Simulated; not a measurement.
# V_S (site 1) in SrAl2S4 (Cccm), charge 0

Wanted: the geometry of V_S (site 1) at charge 0 in SrAl2S4 (Cccm), and the states that it brings. We take a cell of 56 host atoms with 1 S taken out.

Calculated with an electronic-structure code; plane-wave PAW DFT, PBEsol; relaxation and single points of a defect supercell.

**1. The starting structure**

The cell holds 55 atoms: 8 Sr, 16 Al and 31 S. Cell: a = 14.695 Å, b = 11.978 Å, c = 11.937 Å, α = 75.8°, β = 52.2°, γ = 52.0°. It derives from SrAl2S4 (space group Cccm). Nearest the centre at fractional (0.324, 0.676, 0.591): Al13 at 2.25 Å, Al10 at 2.29 Å, Sr2 at 3.07 Å, Sr6 at 3.07 Å, S29 at 3.27 Å, S28 at 3.42 Å, S30 at 3.63 Å, Al12 at 3.71 Å.

The host's dielectric constants go in as inputs: (5.15, 4.65, 4.64) for the electrons alone, (9.32, 8.46, 7.92) with the ions, computed on the host (DFPT, PBEsol).

The cell's shortest repeat is 11.8 Å.

**2. Relaxation, PBEsol**

Random displacements of about 0.05 Å break the site symmetry at the start, so that the relaxation can reach a distorted minimum if there is one. Forces are taken at the zone centre alone.

Contents of q0.relax/input.yaml:

```yaml
crystal:
  lattice:
    - [0.0, 10.36681639, 10.41477586]
    - [5.91708552, 0.0, 10.41477586]
    - [5.91708552, 10.36681639, 0.0]
  atoms:
    - { symbol: Sr, position: [0.375, 0.875, 0.125] }
    - { symbol: Sr, position: [0.375, 0.875, 0.625] }
    - { symbol: Sr, position: [0.875, 0.375, 0.125] }
    - { symbol: Sr, position: [0.875, 0.375, 0.625] }
    - { symbol: Sr, position: [0.125, 0.625, 0.375] }
    - { symbol: Sr, position: [0.125, 0.625, 0.875] }
    - { symbol: Sr, position: [0.625, 0.125, 0.375] }
    - { symbol: Sr, position: [0.625, 0.125, 0.875] }
    - { symbol: Al, position: [0.11860937, 0.88139063, 0.11981373] }
    - { symbol: Al, position: [0.11860937, 0.88139063, 0.61981373] }
    - { symbol: Al, position: [0.61860937, 0.38139063, 0.11981373] }
    - { symbol: Al, position: [0.61860937, 0.38139063, 0.61981373] }
    - { symbol: Al, position: [0.38139063, 0.61860937, 0.38018627] }
    - { symbol: Al, position: [0.38139063, 0.61860937, 0.88018627] }
    - { symbol: Al, position: [0.88139063, 0.11860937, 0.38018627] }
    - { symbol: Al, position: [0.88139063, 0.11860937, 0.88018627] }
    - { symbol: Al, position: [0.36981373, 0.13018627, 0.36860937] }
    - { symbol: Al, position: [0.36981373, 0.13018627, 0.86860937] }
    - { symbol: Al, position: [0.86981373, 0.63018627, 0.36860937] }
    - { symbol: Al, position: [0.86981373, 0.63018627, 0.86860937] }
    - { symbol: Al, position: [0.13018627, 0.36981373, 0.13139063] }
    - { symbol: Al, position: [0.13018627, 0.36981373, 0.63139063] }
    - { symbol: Al, position: [0.63018627, 0.86981373, 0.13139063] }
    - { symbol: Al, position: [0.63018627, 0.86981373, 0.63139063] }
    - { symbol: S, position: [0.32363618, 0.67636382, 0.09106715] }
    - { symbol: S, position: [0.32363618, 0.67636382, 0.59106715] }
    - { symbol: S, position: [0.82363618, 0.17636382, 0.09106715] }
    - { symbol: S, position: [0.82363618, 0.17636382, 0.59106715] }
    - { symbol: S, position: [0.17636382, 0.82363618, 0.40893285] }
    - { symbol: S, position: [0.17636382, 0.82363618, 0.90893285] }
    - { symbol: S, position: [0.67636382, 0.32363618, 0.40893285] }
    - { symbol: S, position: [0.67636382, 0.32363618, 0.90893285] }
    - { symbol: S, position: [0.34106715, 0.15893285, 0.07363618] }
    - { symbol: S, position: [0.34106715, 0.15893285, 0.57363618] }
    - { symbol: S, position: [0.84106715, 0.65893285, 0.07363618] }
    - { symbol: S, position: [0.84106715, 0.65893285, 0.57363618] }
    - { symbol: S, position: [0.15893285, 0.34106715, 0.42636382] }
    - { symbol: S, position: [0.15893285, 0.34106715, 0.92636382] }
    - { symbol: S, position: [0.65893285, 0.84106715, 0.42636382] }
    - { symbol: S, position: [0.65893285, 0.84106715, 0.92636382] }
    - { symbol: S, position: [0.41743095, 0.91743095, 0.33256905] }
    - { symbol: S, position: [0.41743095, 0.91743095, 0.83256905] }
    - { symbol: S, position: [0.91743095, 0.41743095, 0.33256905] }
    - { symbol: S, position: [0.91743095, 0.41743095, 0.83256905] }
    - { symbol: S, position: [0.08256905, 0.08256905, 0.16743095] }
    - { symbol: S, position: [0.08256905, 0.08256905, 0.66743095] }
    - { symbol: S, position: [0.58256905, 0.58256905, 0.16743095] }
    - { symbol: S, position: [0.58256905, 0.58256905, 0.66743095] }
    - { symbol: S, position: [0.08256905, 0.58256905, 0.16743095] }
    - { symbol: S, position: [0.08256905, 0.58256905, 0.66743095] }
    - { symbol: S, position: [0.58256905, 0.08256905, 0.16743095] }
    - { symbol: S, position: [0.58256905, 0.08256905, 0.66743095] }
    - { symbol: S, position: [0.41743095, 0.41743095, 0.33256905] }
    - { symbol: S, position: [0.41743095, 0.41743095, 0.83256905] }
    - { symbol: S, position: [0.91743095, 0.91743095, 0.33256905] }
    - { symbol: S, position: [0.91743095, 0.91743095, 0.83256905] }
  supercell: [1, 1, 1]
  defects: [{ vacancy: 25 }]
basis:
  ecutwfc: 420
  xc_grid: 2
hamiltonian:
  xc: pbesol
kpoints:
  mp_grid: { grid: [1, 1, 1] }
scf:
  occupations: { method: fixed }
  max_iter: 100
output:
  forces: true
  charged_corrections: { epsilon: [5.15, 4.65, 4.64], static_epsilon: [9.32, 8.46, 7.92] }
relax:
  f_tol: 0.02
  max_steps: 80
  random_displacement: { amplitude: 0.05, seed: 5741 }
checkpoint:
  write: "../q0.relax.run"
  compress: false
  write_wavefunctions: true
  write_every: 100000
```

Command:

```
$ dft run input.yaml --threads 4 --pin off --max-ram 6594MiB --backend cpu --events-out ev --progress --plain --runs-dir out
```

Numbers of over 12 decimals in the logs are rounded to 6 here.

Output:

```text
[... repeated set-up lines and file paths are left out, and long positions are rounded to six places ...]
Engine: dft, x86_64-unknown-linux-gnu
Pseudopotentials: kind: paw
Pseudopotential: Sr, paw, valence charge 10, recommended cutoff 420 eV (normal), Sr.paw
Pseudopotential: Al, paw, valence charge 3, recommended cutoff 420 eV (normal), Al.paw
Pseudopotential: S, paw, valence charge 6, recommended cutoff 420 eV (normal), S.paw
Functional definition: PBEsol
  exchange = pbesol_x
  correlation = pbesol_c
Crystal: 55 atoms, lattice volume = 1277.713 Å³
Basis set: ecut = 420 eV, 24919 PW (Γ), exchange–correlation on 200×162×160 points (8 copies of the dense FFT grid, shifted against one another)
Bands: 212, of which v1, the nominal top of the filled ones, is band 157 counted from 1 (156 counted from 0)
Symmetry: 1 space group operations
k-points: 1
Non-local potential: Sr, projectors of the file, l = 0: 3, l = 1: 2, l = 2: 2
Non-local potential: Al, projectors of the file, l = 0: 2, l = 1: 2, l = 2: 1
Non-local potential: S, projectors of the file, l = 0: 2, l = 1: 2, l = 2: 2
PAW form: soft (Blöchl's): semilocal exchange-correlation on the pseudo side does not see the compensation charge
PAW frozen core: Sr, regenerated for the run's functional, and the local potential with it (the file was generated under x = pbe(κ = 0.804, μ = 0.219515), c = pbe(β = 0.066725))
PAW frozen core: Al, regenerated for the run's functional, and the local potential with it (the file was generated under x = pbe(κ = 0.804, μ = 0.219515), c = pbe(β = 0.066725))
PAW frozen core: S, regenerated for the run's functional, and the local potential with it (the file was generated under x = pbe(κ = 0.804, μ = 0.219515), c = pbe(β = 0.066725))
PAW one-centre angular grid: Sr, 110 points (default); XC on 64 Gauss nodes
PAW one-centre angular grid: Al, 110 points (default); XC on 64 Gauss nodes
PAW one-centre angular grid: S, 110 points (default); XC on 64 Gauss nodes
Initial density: superposition of atomic densities (neutral atoms: chi_scale 0, normalization atom), corrected by the library's trained network
Initial wavefunctions: pseudopotential atomic-orbital guess
Functional: x = pbesol(κ = 0.804, μ = 0.123457), c = pbesol(β = 0.046)
SCF iter   1: F=—  HF=-63840.244058 eV  |F-HF|=—  |Δ(HF+E_count)|=         —  Δρ=3.82e-3  dr2=3.85e-1  ethr=1.77e-3  ⟨swp⟩=6.0  Hψ=851  notcnv=0  defer=52
preconditioner: auto → Resta (q_TF=auto, 2.159 Å⁻¹)  ε∞=3.4  [insulator: Δε(μ)=1.955 eV  Ē_g=11.530 eV  n_scr=192 (ndim 8)  ℏωp=17.9 eV  f_vac=0.036  ε∞_Penn≈3.4]
SCF iter   2: F=—  HF=-63840.147620 eV  |F-HF|=—  |Δ(HF+E_count)|=   9.64e-2  Δρ=1.47e-3  dr2=5.02e-2  ethr=1.23e-4  ⟨swp⟩=3.0  Hψ=292  notcnv=0  defer=52
SCF iter   3: F=—  HF=-63840.138365 eV  |F-HF|=—  |Δ(HF+E_count)|=   9.26e-3  Δρ=5.05e-4  dr2=5.71e-3  ethr=1.60e-5  ⟨swp⟩=8.0  Hψ=300  notcnv=0  defer=53
SCF iter   4: F=—  HF=-63840.139468 eV  |F-HF|=—  |Δ(HF+E_count)|=   1.10e-3  Δρ=1.38e-4  dr2=3.76e-4  ethr=1.82e-6  ⟨swp⟩=3.0  Hψ=309  notcnv=0  defer=53
SCF iter   5: F=—  HF=-63840.139520 eV  |F-HF|=—  |Δ(HF+E_count)|=   5.26e-5  Δρ=3.06e-5  dr2=3.01e-5  ethr=1.20e-7  ⟨swp⟩=2.0  Hψ=307  notcnv=0  defer=53
SCF iter   6: F=-63840.139529 eV  HF=-63840.139530 eV  |F-HF|=1.64e-6  |Δ(HF+E_count)|=   9.92e-6  Δρ=1.36e-5  dr2=5.19e-6  ethr=3.18e-9  ⟨swp⟩=5.0  Hψ=685  notcnv=0
SCF 1 converged in 6 iterations: F = -63840.139529 eV  dr2 = 5.19e-6
  greatest PAW one-centre occupation: 0.986 electrons in one spin orbital (limit 2), on the Sr atom at site 7 (counted from 0), in its partial waves of l = 0
relax step   1: F+E_penalty+E_count = -63840.13952858 eV  Δ(F+E_penalty+E_count) = +0.000e0 eV  max|allowed force component| = 1.691e0 eV/Å  Δτ_max = 0.0000 Å  (6 SCF iters, dr2 threshold 1.00e-5 eV, accepted)
[... the SCF cycles and remarks between the steps are left out from here to the last step ...]
relax step   2: F+E_penalty+E_count = -63840.99292880 eV  Δ(F+E_penalty+E_count) = -8.534e-1 eV  max|allowed force component| = 5.520e-1 eV/Å  Δτ_max = 0.1971 Å  (5 SCF iters, dr2 threshold 1.00e-4 eV, accepted)
relax step   3: F+E_penalty+E_count = -63841.13018788 eV  Δ(F+E_penalty+E_count) = -1.373e-1 eV  max|allowed force component| = 2.131e-1 eV/Å  Δτ_max = 0.1682 Å  (6 SCF iters, dr2 threshold 1.90e-5 eV, accepted)
relax step   4: F+E_penalty+E_count = -63841.07407102 eV  Δ(F+E_penalty+E_count) = +5.612e-2 eV  max|allowed force component| = 3.293e-1 eV/Å  Δτ_max = 0.1622 Å  (6 SCF iters, dr2 threshold 4.84e-6 eV, rejected (line search))
relax step   5: F+E_penalty+E_count = -63841.18872641 eV  Δ(F+E_penalty+E_count) = -5.854e-2 eV  max|allowed force component| = 3.382e-2 eV/Å  Δτ_max = 0.0642 Å  (8 SCF iters, accepted)
SCF iter   1: F=—  HF=-63841.189235 eV  |F-HF|=—  |Δ(HF+E_count)|=         —  Δρ=3.49e-4  dr2=1.91e-3  ethr=3.83e-6  ⟨swp⟩=6.0  Hψ=550  notcnv=0  defer=53
SCF iter   2: F=—  HF=-63841.188834 eV  |F-HF|=—  |Δ(HF+E_count)|=   4.01e-4  Δρ=1.78e-4  dr2=3.76e-4  ethr=6.09e-7  ⟨swp⟩=2.0  Hψ=367  notcnv=0  defer=53
SCF iter   3: F=—  HF=-63841.188765 eV  |F-HF|=—  |Δ(HF+E_count)|=   6.89e-5  Δρ=3.72e-5  dr2=1.82e-5  ethr=1.20e-7  ⟨swp⟩=2.0  Hψ=313  notcnv=0  defer=52
SCF iter   4: F=—  HF=-63841.189916 eV  |F-HF|=—  |Δ(HF+E_count)|=   1.15e-3  Δρ=7.16e-6  dr2=1.31e-6  ethr=5.79e-9  ⟨swp⟩=2.0  Hψ=243  notcnv=0  defer=49
SCF iter   5: F=—  HF=-63841.189916 eV  |F-HF|=—  |Δ(HF+E_count)|=   2.04e-7  Δρ=2.81e-6  dr2=1.37e-7  ethr=4.18e-10  ⟨swp⟩=2.0  Hψ=313  notcnv=0  defer=49
SCF iter   6: F=-63841.189916 eV  HF=-63841.189916 eV  |F-HF|=6.78e-9  |Δ(HF+E_count)|=   1.07e-7  Δρ=7.87e-7  dr2=1.93e-8  ethr=3.18e-11  ⟨swp⟩=4.0  Hψ=624  notcnv=0
SCF 6 converged in 6 iterations: F = -63841.189916 eV  dr2 = 1.93e-8
relax step   6: F+E_penalty+E_count = -63841.18991587 eV  Δ(F+E_penalty+E_count) = -1.189e-3 eV  max|allowed force component| = 8.208e-3 eV/Å  Δτ_max = 0.0115 Å  (6 SCF iters, accepted)
NSCF: frozen V_eff on 1 k-points
the band table was solved once a step of the walk had ended and its energy, with any forces and stress, was formed, with the checks that follow a solve (1166 applications of the Hamiltonian). They found nothing against the state; [...]
SCF converged after 6 iterations
Free energy (F): -63841.189916 eV
Harris-Foulkes:  -63841.189916 eV  (|F-HF|=6.78e-9)
Internal energy: -63841.189916 eV  (E = F + TS)
E sigma→0 (E₀):  -63841.189916 eV
Fermi energy:    5.191813 eV
--- Per-component energies (eV) ---
  E_band       = -1020.452345
  E_kinetic    = 5669.568962
  E_local      = -10404.375492  (includes V_loc(G=0)·N_el)
  E_nonlocal   = 2673.141236
  E_hartree    = 3039.338303
  E_xc         = -5001.511351
  E_vxc        = -4490.640130  (∫ρ·V_xc dr)
  E_paw        = -46542.777898  (= ΣΔE_a)
  E_vpaw       = -546.824078  (= ΣTr[D̂ρ^β])
  E_aug_tail   = -0.000000  (compensation charges beyond the density's cutoff)
  E_ewald      = -13277.875108
  E_core_change = 3.301432  (= ΣΔE_core)
  E_smearing   = -0.000000  (= −TS)
  E_closure    = -0.000000  (closes the sum)
  Σ components = -63841.189916   (vs F -63841.189916, Δ=0.00e0)
--- Forces (eV/Å), atoms counted from 1 ---
  atom   1  Sr    -0.00102523     0.00034738     0.00038025
  atom   2  Sr     0.00016163    -0.00627580     0.00200048
  [... 3 atoms left out ...]
  atom   6  Sr     0.00058327    -0.00820791    -0.00302107
  [... 3 atoms left out ...]
  atom  10  Al    -0.00643164     0.00010841    -0.00089195
  [... 1 atom left out ...]
  atom  12  Al     0.00216764    -0.00402789    -0.00067593
  atom  13  Al     0.00445391     0.00114178    -0.00014724
  [... 14 atoms left out ...]
  atom  28  S      0.00457702    -0.00060635     0.00012195
  atom  29  S     -0.00252163    -0.00311190    -0.00095737
  atom  30  S      0.00076288     0.00189465     0.00069576
  [... 14 atoms left out ...]
  atom  45  S     -0.00124791    -0.00134459    -0.00023216
  [... 9 atoms left out ...]
  atom  55  S     -0.00238184    -0.00119288     0.00145720
  max |Σ_I F_I| component: 1.78e-5 eV/Å
--- Band table (eV) ---
  k-point 0: bands = ["-29.3493", "-29.3484", "-29.2668", "-29.2665", [... 204 left out ...] "10.4320", "10.4642", "10.4964", "10.5140"]
--- Relaxed structure (6 steps of the walk, 5 accepted, 0 SCFs on fresh bases) ---
  F+E_penalty+E_count = -63841.18991587 eV   max|allowed force component| = 8.208e-3 eV/Å
  atoms:
    - { symbol: Sr, position: [0.373873, 0.872842, 0.127235] }
    - { symbol: Sr, position: [0.373002, 0.880931, 0.625665] }
    [... 3 atoms left out ...]
    - { symbol: Sr, position: [0.119452, 0.627324, 0.879265] }
    [... 3 atoms left out ...]
    - { symbol: Al, position: [0.131037, 0.869284, 0.612068] }
    [... 1 atom left out ...]
    - { symbol: Al, position: [0.621261, 0.379125, 0.615992] }
    - { symbol: Al, position: [0.365638, 0.634688, 0.404771] }
    [... 14 atoms left out ...]
    - { symbol: S, position: [0.167792, 0.832539, 0.406032] }
    - { symbol: S, position: [0.178514, 0.821887, 0.900591] }
    - { symbol: S, position: [0.679334, 0.321013, 0.405730] }
    [... 14 atoms left out ...]
    - { symbol: S, position: [0.086217, 0.077075, 0.665983] }
    [... 9 atoms left out ...]
    - { symbol: S, position: [0.923238, 0.914090, 0.828978] }
```

The job ended after 12 s (4 threads of AMD EPYC 9R45, shared host; peak memory 1.3 GiB).

The steps of the relaxation:

| step | energy less that of the first step (eV) | largest force component (eV/Å) |
| --- | --- | --- |
| 1 | 0.0000 | 1.6906 |
| 2 | -0.8534 | 0.5520 |
| 3 | -0.9907 | 0.2131 |
| 4 | -0.9345 | 0.3293 |
| 5 | -1.0492 | 0.0338 |
| 6 | -1.0504 | 0.0082 |

Relaxation step 4 was tried and not accepted.

The atoms that moved most (Å, from the sites as typed, ahead of the random displacement, the mean shift of all atoms taken out):

```csv
atom,dx,dy,dz,length
Al13,0.237,0.095,0.000,0.256
S46,0.119,0.071,-0.033,0.143
S52,0.119,0.071,0.032,0.143
Al10,-0.121,0.052,0.000,0.131
S28,0.032,-0.116,0.000,0.120
S29,-0.063,-0.061,0.001,0.088
Al11,0.081,0.028,0.000,0.085
S53,-0.034,-0.074,0.003,0.081
```

The largest force component ends at 0.0082 eV/Å, within the tolerance of 0.02 eV/Å. The energy fell by 1.05 eV, counted from the randomly displaced start.

The atoms nearest to the centre after the run:

```csv
atom,distance (Å)
Al13,2.014
Al10,2.183
Sr6,3.117
Sr2,3.123
S29,3.187
S28,3.538
S30,3.654
S55,3.692
S45,3.695
Al12,3.712
```

(Part 1 of 2 ends here.)

[Logs are printed without paths, hosts, clocks, repeated set-up lines and the standing remarks that a program may print on its own settings, such as how far it seeks lower states.]

[Hosts, paths, dates, database ids (printed as entryN), source tags and the programs' standing remarks are cut or masked in the printed files.]

[A defect's name tells the site on which it was built; relaxed atoms can leave that site.]

[For some hosts the program warned that the k-mesh of the response run may be too coarse for force constants and the static dielectric constant; such warnings are not shown here.]
